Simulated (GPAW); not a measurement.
An input for GPAW 26.7.0 (Sr2GaSbO6 (I4/m)):

```python
import json
import numpy as np
from gpaw.mpi import world
from ase import Atoms
from gpaw import GPAW, PW, FermiDirac

atoms = Atoms(['Sr', 'Sr', 'Ga', 'Sb', 'O', 'O', 'O', 'O', 'O', 'O'],
    cell=[[-2.7972940000, 2.7972940000, 4.0529860000],
      [2.7972940000, -2.7972940000, 4.0529860000],
      [2.7972940000, 2.7972940000, -4.0529860000]],
    scaled_positions=[[0.7500000000, 0.2500000000, 0.5000000000],
      [0.2500000000, 0.7500000000, 0.5000000000],
      [0.0000000000, 0.0000000000, 0.0000000000],
      [0.5000000000, 0.5000000000, 0.0000000000],
      [0.7919480000, 0.7086130000, 0.5005610000],
      [0.2913870000, 0.7919480000, 0.0833333333],
      [0.7086130000, 0.2080520000, 0.9166666667],
      [0.2080520000, 0.2913870000, 0.4994390000],
      [0.7479080000, 0.7479080000, 0.0000000000],
      [0.2520920000, 0.2520920000, 0.0000000000]],
    pbc=(True, True, True))
calc = GPAW(mode=PW(600),
    xc='LDA',
    kpts={'size': (6, 6, 6), 'gamma': True},
    occupations=FermiDirac(0.001),
    nbands=-11,
    convergence={'density': 1e-6, 'bands': -3},
    maxiter=100,
    txt='gs.txt')
atoms.calc = calc
res = {'energy': atoms.get_potential_energy()}
kpts = calc.get_ibz_k_points()
res['kpts'] = kpts
res['eigenvalues'] = [calc.get_eigenvalues(kpt=k) for k in range(len(kpts))]
res['n_electrons'] = calc.get_number_of_electrons()
calc.write('gs.gpw')

if world.rank == 0:
    with open('result.json', 'w') as f:
        json.dump(res, f, default=lambda x: x.tolist())
```

```sh
mpirun -n 4 gpaw python run.py
```

Q: How long will it take on 4 MPI ranks of Intel Xeon Platinum 8488C (Sapphire Rapids), shared host, and how much memory?

It took 7 min; on shared hardware allow 3.5 min to 14 min. Peak host memory was 1.4 GiB.

[Paths, hosts, dates, memory and timing lines, banners, echoed tables and standing remarks are left out of the program output.]

[Logs are printed without paths, hosts, clocks, repeated set-up lines and the standing remarks that a program may print on its own settings, such as how far it seeks lower states.]

[Runs of the session that timed out or met a known fault of the program may be left out.]

[Hosts, paths, dates, database ids (printed as entryN), source tags and the programs' standing remarks are cut or masked in the printed files.]
